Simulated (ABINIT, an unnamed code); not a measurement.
# How the form of the self-energy moves the gap of H6PbCBr3N (Pm)

How much does the gap of H6PbCBr3N (Pm) depend on the approximation to the self-energy?

Main program and level: ABINIT 10.8.3; PBEsol and many-body steps on it, plane waves.

### Step 1. The structure

It takes space group Pm (No. 6, monoclinic). Conventional cell: a = 6.039 Å, b = 6.060 Å, c = 6.128 Å, α = 90.00°, β = 90.07°, γ = 90.00°. H has 1 N at 1.04 Å nearest. Nearest to H lie 1 C at 1.09 Å. Nearest to H lie 1 C at 1.10 Å. Nearest to Pb lie 6 Br at 2.98 to 3.11 Å. C has 3 H at 1.09 to 1.10 Å and 1 N at 1.49 Å nearest. Farther neighbours and most contacts between anions are not listed.

The cell and positions are those that the Materials Project relaxed with its own functionals (PBE, PBE+U or r2SCAN), kept fixed. Spin-orbit coupling is left out unless a step names it.

### Step 2. Empty states on the mesh, 2×2×2 mesh, 607 bands

This step: ABINIT 10.8.3; DFT, PBEsol, plane waves, norm-conserving pseudopotentials.

The sums over transitions need many empty states on a uniform mesh; this step solves for them.

File run.abi:

```
acell 3*1.0 Angstrom
rprim 
  6.038531000000 -0.000000000000 -0.000000000000
  -0.000000000000 6.059680000000 0.000000000000
  -0.007679000000 0.000000000000 6.128174000000
ntypat 5
znucl 1 82 6 35 7
natom 12
typat 1 1 1 1 1 1 2 3 4 4 4 5
xred 
  0.218258000000 0.862101000000 0.968190000000
  0.177786000000 -0.000000000000 0.198636000000
  0.825095000000 0.851944000000 0.061619000000
  0.869341000000 -0.000000000000 0.811715000000
  0.825095000000 0.148056000000 0.061619000000
  0.218258000000 0.137899000000 0.968190000000
  0.475266000000 0.500000000000 0.477994000000
  0.897311000000 -0.000000000000 0.988520000000
  0.430028000000 0.500000000000 0.972748000000
  0.434852000000 -0.000000000000 0.512708000000
  0.966538000000 0.500000000000 0.440736000000
  0.140606000000 -0.000000000000 0.032465000000
pp_dirpath "pseudos"
pseudos "H.upf, Pb.upf, C.upf, Br.upf, N.upf"
ecut 37
ngkpt 2 2 2
nshiftk 1
shiftk 0 0 0
kptopt 1
chksymbreak 0
iscf -2
irdden 1
istwfk *1
nband 607
nbdbuf 54
tolwfr 1e-09
nstep 60
prtvol 0
indata_prefix "in"
outdata_prefix "out"
tmpdata_prefix "tmp"
```

Run with:

```bash
$ OMP_NUM_THREADS=1 mpirun -n 16 abinit run.abi > log
```

Numbers of over 12 decimals in the logs are rounded to 6 here.

What it wrote:

```text
.Version 10.8.3 of ABINIT. v10.8.2 released Aug 2026.

 Symmetries : space group Pm (#  6); Bravais mP (primitive monocl.)
[... echo of the input left out ...]
== DATASET  1 ==================================================================
-   mpi_nproc: 16, omp_nthreads: 1 (-1 if OMP is not activated)
-    --> not optimal distribution: autoparal keyword recommended in input file <--

--- !DatasetInfo
iteration_state: {dtset: 1, }
dimensions: {natom: 12, nkpt: 8, mband: 607, nsppol: 1, nspinor: 1, nspden: 1, mpw: 16306, }
cutoff_energies: {ecut:  37.0, pawecutdg:  -1.0, }
[...]
3.71737    3.72042    3.72289    3.72838    3.73245    3.73513    3.74035    3.74465
   3.74576    3.74647    3.74956    3.75369    3.75755    3.76072    3.76253    3.76356
   3.76544    3.76953    3.77255    3.77988    3.78259    3.78583    3.79055
 prteigrs : prtvol=0 or 1, do not print more k-points.

== END DATASET(S) ==============================================================
================================================================================

 -outvars: echo values of variables after computation  --------
            nband         607
             nkpt           8
          spgroup           6
 [... the other variables as echoed above ...]

 Calculation completed.
```

Wall time 23 min (16 MPI ranks of Intel Xeon 6975P-C (Granite Rapids), shared host); peak memory 3 GiB.

This step gave:

```yaml
gap: 2.005 eV
k_of_the_valence_top: 0.5, 0.5, 0.5
k_of_the_conduction_bottom: 0.5, 0.5, 0.5
least_direct_gap: 2.005 eV
k_points_computed: 8
lowest_point_of_the_top_converged_band_above_the_valence_top: 95.0434 eV
```

On this mesh the gap is 2.005 eV.

The density comes from a self-consistent run that is not shown.

### Step 3. Screening, 2×2×2 mesh, 251 bands, screening to 114.3 eV

The RPA dielectric matrix is built and inverted for each q.

This step: RPA screening on PBEsol, plane waves, norm-conserving pseudopotentials.

Changes to run.abi since step 2:

```diff
@@ -30,10 +30,11 @@
 chksymbreak 0
-iscf -2
-irdden 1
 istwfk *1
-nband 607
-nbdbuf 54
-tolwfr 1e-09
-nstep 60
-prtvol 0
+occopt 1
+irdwfk 1
+optdriver 3
+nband 251
+ecuteps 4.2
+inclvkb 2
+awtr 1
+symchi 1
 indata_prefix "in"
```

What it wrote:

```text
.Version 10.8.3 of ABINIT. v10.8.2 released Aug 2026.

 Symmetries : space group Pm (#  6); Bravais mP (primitive monocl.)
[... echo of the input left out ...]
== DATASET  1 ==================================================================
-   mpi_nproc: 16, omp_nthreads: 1 (-1 if OMP is not activated)

--- !DatasetInfo
iteration_state: {dtset: 1, }
dimensions: {natom: 12, nkpt: 8, mband: 251, nsppol: 1, nspinor: 1, nspden: 1, mpw: 16306, }
cutoff_energies: {ecut:  37.0, pawecutdg:  -1.0, }
electrons: {nelect:   8.80000000E+01, charge:   0.00000000E+00, occopt:   1.00000000E+00, tsmear:   1.00000000E-02, }

 SCREENING: Calculation of the susceptibility and dielectric matrices

 Based on a program developped by R.W. Godby, V. Olevano, G. Onida, and L. Reining.
 Incorporated in ABINIT by V. Olevano, G.-M. Rignanese, and M. Torrent.
.Using double precision arithmetic ; gwpc =  8

[... cell and pseudopotentials left out ...]
--------------------------------------------------------------------------------

 ==== K-mesh for the wavefunctions ====
 Number of points in the irreducible wedge :     8
[... list of points left out ...]
 Together with  2 symmetry operations and time-reversal symmetry
 yields     8 points in the full Brillouin Zone.

 ==== Q-mesh for the screening function ====
 Number of points in the irreducible wedge :     8
[... list of points left out ...]
 Together with  2 symmetry operations and time-reversal symmetry
 yields     8 points in the full Brillouin Zone.

 setmesh: FFT mesh size selected  =    45x   45x   45
          total number of points  =        91125

 vcoul_init : cutoff-mode = AUXILIARY_FUNCTION
 q-points for optical limit:   1
     1)      0.000010    0.000020    0.000030

- screening: taking advantage of time-reversal symmetry
- Maximum band index for partially occupied states nbvw = 44
- Remaining bands to be divided among processors   nbcw = 207
- Number of bands treated by each node ~12

 Number of electrons calculated from density =   88.0000; Expected =   88.0000
 average of density, n =  0.058153
 r_s =    1.6012
 omega_plasma =   23.2618 [eV]

 calculating chi0 at frequencies [eV] :
  1    0.000000E+00    0.000000E+00
  2    0.000000E+00    2.326176E+01

--------------------------------------------------------------------------------
  q-point number  1        q = ( 0.000000, 0.000000, 0.000000) [r.l.u.]
--------------------------------------------------------------------------------
[... chi0 elements left out ...]
 For q-point:  0.000010 0.000020 0.000030
  dielectric constant =   6.4374
  dielectric constant without local fields =   7.3549

  Average fulfillment of the sum rule on Im[epsilon] for q-point    1 :     55.39  [%]
[... wings left out ...]
  q-point number  2        q = ( 0.500000, 0.000000, 0.000000) [r.l.u.]
--------------------------------------------------------------------------------
[... chi0 elements left out ...]
  Average fulfillment of the sum rule on Im[epsilon] for q-point    2 :     59.57  [%]

 [... 6 further q-points ...]
```

The job ended after 2.5 min (16 MPI ranks; peak memory 16 GiB).

Numbers from this step:

```
ε∞ with local fields, on this mesh, along the program's q direction : 6.437
the same without local fields                                       : 7.355
plasma frequency                                                    : 23.26 eV
plane waves in the screening matrix                                 : 619
```

Local fields lower ε∞ by 12 %. On a Γ-centred mesh this coarse the value itself is usually too large, while a short band sum pulls it down.

### Step 4. G0W0, Godby-Needs plasmon pole

The self-energy is evaluated for the states that the input lists, and the levels follow from it, in one-shot runs by the linearised quasiparticle equation.

This step: G0W0 on PBEsol, plane waves, norm-conserving pseudopotentials.

Changes to run.abi since step 3:

```diff
@@ -33,8 +33,17 @@
 irdwfk 1
-optdriver 3
+optdriver 4
 nband 251
+gwcalctyp 0
+ecutsigx 37
+symsigma 1
+nkptgw 2
+kptgw 
+  0.5000000000 0.5000000000 0.5000000000
+  0.0000000000 0.0000000000 0.0000000000
+bdgw 
+  43 46
+  43 46
 ecuteps 4.2
-inclvkb 2
-awtr 1
-symchi 1
+irdscr 1
+ppmodel 1
 indata_prefix "in"
```

What it wrote:

```text
.Version 10.8.3 of ABINIT. v10.8.2 released Aug 2026.

 Symmetries : space group Pm (#  6); Bravais mP (primitive monocl.)
[... echo of the input left out ...]
== DATASET  1 ==================================================================
-   mpi_nproc: 16, omp_nthreads: 1 (-1 if OMP is not activated)

--- !DatasetInfo
iteration_state: {dtset: 1, }
dimensions: {natom: 12, nkpt: 8, mband: 251, nsppol: 1, nspinor: 1, nspden: 1, mpw: 16306, }
cutoff_energies: {ecut:  37.0, pawecutdg:  -1.0, }
electrons: {nelect:   8.80000000E+01, charge:   0.00000000E+00, occopt:   1.00000000E+00, tsmear:   1.00000000E-02, }

 SIGMA: Calculation of the GW corrections

 Based on a program developped by R.W. Godby, V. Olevano, G. Onida, and L. Reining.
 Incorporated in ABINIT by V. Olevano, G.-M. Rignanese, and M. Torrent.
.Using double precision arithmetic ; gwpc =  8

[... cell and pseudopotentials left out ...]
--------------------------------------------------------------------------------

 ==== K-mesh for the wavefunctions ====
 Number of points in the irreducible wedge :     8
[... list of points left out ...]
 Together with  2 symmetry operations and time-reversal symmetry
 yields     8 points in the full Brillouin Zone.

 ==== Q-mesh for screening function ====
 Number of points in the irreducible wedge :     8
[... list of points left out ...]
 Together with  2 symmetry operations and time-reversal symmetry
 yields     8 points in the full Brillouin Zone.

 vcoul_init : cutoff-mode = AUXILIARY_FUNCTION
 q-points for optical limit:   1
     1)      0.000010    0.000020    0.000030
 setmesh: FFT mesh size selected  =    64x   64x   64
          total number of points  =       262144

 Number of electrons calculated from density =   88.0000; Expected =   88.0000
 average of density, n =  0.058153
 r_s =    1.6012
 omega_plasma =   23.2618 [eV]

 === KS Band Gaps ===
  >>>> For spin  1
   Minimum direct gap =   2.0047 [eV], located at k-point      :   0.5000  0.5000  0.5000
   Fundamental gap    =   2.0047 [eV], Top of valence bands at :   0.5000  0.5000  0.5000
                                       Bottom of conduction at :   0.5000  0.5000  0.5000
 SIGMA fundamental parameters:
 PLASMON POLE MODEL  1
 number of plane-waves for SigmaX                16279
 number of plane-waves for SigmaC and W            619
 number of plane-waves for wavefunctions         16279
 number of bands                                   251
 number of independent spin polarizations            1
 number of spinorial components                      1
 number of k-points in IBZ                           8
 number of q-points in IBZ                           8
 number of symmetry operations                       2
 number of k-points in BZ                            8
 number of q-points in BZ                            8
 number of frequencies for dSigma/dE                 9
 frequency step for dSigma/dE [eV]                0.25
 number of omega for Sigma on real axis              0
 max omega for Sigma on real axis  [eV]           0.00
 zcut for avoiding poles [eV]                     0.10

 EPSILON^-1 parameters (SCR file):
 dimension of the eps^-1 matrix on file            619
 dimension of the eps^-1 matrix used               619
 number of plane-waves for wavefunctions         16279
 number of bands                                   251
 number of q-points in IBZ                           8
 number of frequencies                               2
 number of real frequencies                          1
 number of imag frequencies                          1

 matrix elements of self-energy operator (all in [eV])

 Perturbative Calculation

--- !SelfEnergy_ee
iteration_state: {dtset: 1, }
kpoint     : [   0.500,    0.500,    0.500, ]
spin       : 1
KS_gap     :    2.005
QP_gap     :    3.834
Delta_QP_KS:    1.829
data: !SigmaeeData |
     Band     E0 <VxcDFT>   SigX SigC(E0)      Z dSigC/dE  Sig(E)    E-E0       E
       43  -0.462 -14.394 -19.340   2.886   0.786  -0.273 -16.012  -1.618  -2.080
       44   0.350 -15.279 -18.521   1.901   0.798  -0.253 -16.349  -1.070  -0.720
       45   2.354 -10.622  -6.649  -3.044   0.817  -0.224  -9.864   0.759   3.113
       46   2.367 -10.597  -6.591  -3.052   0.817  -0.224  -9.817   0.780   3.147

--- !SelfEnergy_ee
iteration_state: {dtset: 1, }
kpoint     : [   0.000,    0.000,    0.000, ]
spin       : 1
KS_gap     :    5.072
QP_gap     :    7.196
Delta_QP_KS:    2.124
data: !SigmaeeData |
     Band     E0 <VxcDFT>   SigX SigC(E0)      Z dSigC/dE  Sig(E)    E-E0       E
       43  -0.683 -14.002 -18.932   2.896   0.783  -0.277 -15.595  -1.593  -2.276
       44  -0.665 -14.012 -18.929   2.894   0.783  -0.278 -15.595  -1.584  -2.248
       45   4.408  -7.707  -3.909  -3.154   0.839  -0.191  -7.167   0.540   4.948
       46   5.519 -11.746  -7.688  -3.270   0.802  -0.247 -11.114   0.632   6.151

== END DATASET(S) ==============================================================
================================================================================

 -outvars: echo values of variables after computation  --------
           etotal      0.0000000000E+00
            nband         251
             nkpt           8
          spgroup           6
 [... the other variables as echoed above ...]

 Calculation completed.
```

The job ended after 20 s (16 MPI ranks; peak memory 8.2 GiB; 5.3 min of CPU time).

This step gave:

| Property | Result |
| --- | --- |
| G0W0 gap on the points computed | 3.833 eV |
| starting gap on the mesh | 2.005 eV |
| k of the valence top | 0.5, 0.5, 0.5 |
| k of the conduction bottom | 0.5, 0.5, 0.5 |
| Z at the valence top | 0.798 |
| Z at the conduction bottom | 0.817 |
| least direct G0W0 gap on the computed points | 3.833 eV |

The gap on the mesh goes from 2.00 eV to 3.83 eV, a correction of +1.83 eV.

### Step 5. G0W0, von der Linden-Horsch plasmon pole

Changes to run.abi since step 4:

```diff
@@ -47,3 +47,3 @@
 irdscr 1
-ppmodel 1
+ppmodel 3
 indata_prefix "in"
```

What it wrote:

```text
.Version 10.8.3 of ABINIT. v10.8.2 released Aug 2026.

 Symmetries : space group Pm (#  6); Bravais mP (primitive monocl.)
[... echo of the input left out ...]
== DATASET  1 ==================================================================
-   mpi_nproc: 16, omp_nthreads: 1 (-1 if OMP is not activated)

--- !DatasetInfo
iteration_state: {dtset: 1, }
dimensions: {natom: 12, nkpt: 8, mband: 251, nsppol: 1, nspinor: 1, nspden: 1, mpw: 16306, }
cutoff_energies: {ecut:  37.0, pawecutdg:  -1.0, }
electrons: {nelect:   8.80000000E+01, charge:   0.00000000E+00, occopt:   1.00000000E+00, tsmear:   1.00000000E-02, }

 SIGMA: Calculation of the GW corrections

 Based on a program developped by R.W. Godby, V. Olevano, G. Onida, and L. Reining.
 Incorporated in ABINIT by V. Olevano, G.-M. Rignanese, and M. Torrent.
.Using double precision arithmetic ; gwpc =  8

[... cell and pseudopotentials left out ...]
--------------------------------------------------------------------------------

 ==== K-mesh for the wavefunctions ====
 Number of points in the irreducible wedge :     8
[... list of points left out ...]
 Together with  2 symmetry operations and time-reversal symmetry
 yields     8 points in the full Brillouin Zone.

 ==== Q-mesh for screening function ====
 Number of points in the irreducible wedge :     8
[... list of points left out ...]
 Together with  2 symmetry operations and time-reversal symmetry
 yields     8 points in the full Brillouin Zone.

 vcoul_init : cutoff-mode = AUXILIARY_FUNCTION
 q-points for optical limit:   1
     1)      0.000010    0.000020    0.000030
 setmesh: FFT mesh size selected  =    64x   64x   64
          total number of points  =       262144

 Number of electrons calculated from density =   88.0000; Expected =   88.0000
[...]
number of omega for Sigma on real axis              0
 max omega for Sigma on real axis  [eV]           0.00
 zcut for avoiding poles [eV]                     0.10

 EPSILON^-1 parameters (SCR file):
 dimension of the eps^-1 matrix on file            619
 dimension of the eps^-1 matrix used               619
 number of plane-waves for wavefunctions         16279
 number of bands                                   251
 number of q-points in IBZ                           8
 number of frequencies                               2
 number of real frequencies                          1
 number of imag frequencies                          1

 matrix elements of self-energy operator (all in [eV])

 Perturbative Calculation

--- !SelfEnergy_ee
iteration_state: {dtset: 1, }
kpoint     : [   0.500,    0.500,    0.500, ]
spin       : 1
KS_gap     :    2.005
QP_gap     :    3.939
Delta_QP_KS:    1.934
data: !SigmaeeData |
     Band     E0 <VxcDFT>   SigX SigC(E0)      Z dSigC/dE  Sig(E)    E-E0       E
       43  -0.462 -14.394 -19.340   2.560   0.879  -0.138 -16.490  -2.096  -2.558
       44   0.350 -15.279 -18.521   1.611   0.880  -0.137 -16.714  -1.435  -1.086
       45   2.354 -10.622  -6.649  -3.414   0.892  -0.121 -10.124   0.499   2.853
[...]
--- !SelfEnergy_ee
iteration_state: {dtset: 1, }
kpoint     : [   0.000,    0.000,    0.000, ]
spin       : 1
KS_gap     :    5.072
QP_gap     :    7.471
Delta_QP_KS:    2.398
data: !SigmaeeData |
     Band     E0 <VxcDFT>   SigX SigC(E0)      Z dSigC/dE  Sig(E)    E-E0       E
[...]
45   4.408  -7.707  -3.909  -3.450   0.909  -0.100  -7.391   0.316   4.724
       46   5.519 -11.746  -7.688  -3.455   0.890  -0.124 -11.210   0.536   6.055

== END DATASET(S) ==============================================================
================================================================================

 -outvars: echo values of variables after computation  --------
           etotal      0.0000000000E+00
            nband         251
             nkpt           8
          spgroup           6
 [... the other variables as echoed above ...]

 Calculation completed.
```

Run time: 22 s. Hardware: 16 MPI ranks; peak memory 6.8 GiB.

This step gave:

```yaml
g0w0_gap_on_the_points_computed: 3.939 eV
starting_gap_on_the_mesh: 2.005 eV
k_of_the_valence_top: 0.5, 0.5, 0.5
k_of_the_conduction_bottom: 0.5, 0.5, 0.5
z_at_the_valence_top: 0.88
z_at_the_conduction_bottom: 0.892
least_direct_g0w0_gap_on_the_computed_points: 3.939 eV
```

Against G0W0 in ABINIT (2×2×2 mesh, 251 bands, screening to 114.3 eV, Godby-Needs plasmon pole), the gap moves by +0.106 eV.

### Step 6. G0W0, Hybertsen-Louie plasmon pole

Changes to run.abi since step 5:

```diff
@@ -47,3 +47,3 @@
 irdscr 1
-ppmodel 3
+ppmodel 2
 indata_prefix "in"
```

What it wrote:

```text
.Version 10.8.3 of ABINIT. v10.8.2 released Aug 2026.

 Symmetries : space group Pm (#  6); Bravais mP (primitive monocl.)
[... echo of the input left out ...]
== DATASET  1 ==================================================================
-   mpi_nproc: 16, omp_nthreads: 1 (-1 if OMP is not activated)

--- !DatasetInfo
iteration_state: {dtset: 1, }
dimensions: {natom: 12, nkpt: 8, mband: 251, nsppol: 1, nspinor: 1, nspden: 1, mpw: 16306, }
cutoff_energies: {ecut:  37.0, pawecutdg:  -1.0, }
[...]
Band     E0 <VxcDFT>   SigX SigC(E0)      Z dSigC/dE  Sig(E)    E-E0       E
[...]
45   4.408  -7.707  -3.909  -3.353   0.888  -0.126  -7.312   0.395   4.802
       46   5.519 -11.746  -7.688  -3.366   0.869  -0.151 -11.145   0.602   6.120

== END DATASET(S) ==============================================================
================================================================================

 -outvars: echo values of variables after computation  --------
           etotal      0.0000000000E+00
            nband         251
             nkpt           8
          spgroup           6
 [... the other variables as echoed above ...]

 Calculation completed.
```

Elapsed: 20 s, on 16 MPI ranks; peak memory 7.5 GiB; 5.2 min of CPU time.

Numbers from this step:

```
G0W0 gap on the points computed              : 3.897 eV
starting gap on the mesh                     : 2.005 eV
k of the valence top                         : 0.5, 0.5, 0.5
k of the conduction bottom                   : 0.5, 0.5, 0.5
least direct G0W0 gap on the computed points : 3.897 eV
```

Against G0W0 in ABINIT (2×2×2 mesh, 251 bands, screening to 114.3 eV, Godby-Needs plasmon pole), the gap moves by +0.064 eV.

(Continued in part 2 of 2.)

[Paths, hosts, dates, memory and timing lines, banners, echoed tables and standing remarks are left out of the program output.]

[Logs are printed without paths, hosts, clocks, repeated set-up lines and the standing remarks that a program may print on its own settings, such as how far it seeks lower states.]

[Runs of the session that timed out or met a known fault of the program may be left out.]

[Hosts, paths, dates, database ids (printed as entryN), source tags and the programs' standing remarks are cut or masked in the printed files.]

[G0W0 gaps are taken among the corrected bands and points alone; a level outside them can change the order at an edge.]

[Where the unnamed code stands beside ABINIT at settings called matched, ABINIT's density can come from a denser mesh and the files from another edition; pairs whose starting gaps differed by over 0.03 eV were left out, so agreement reads better than it is.]
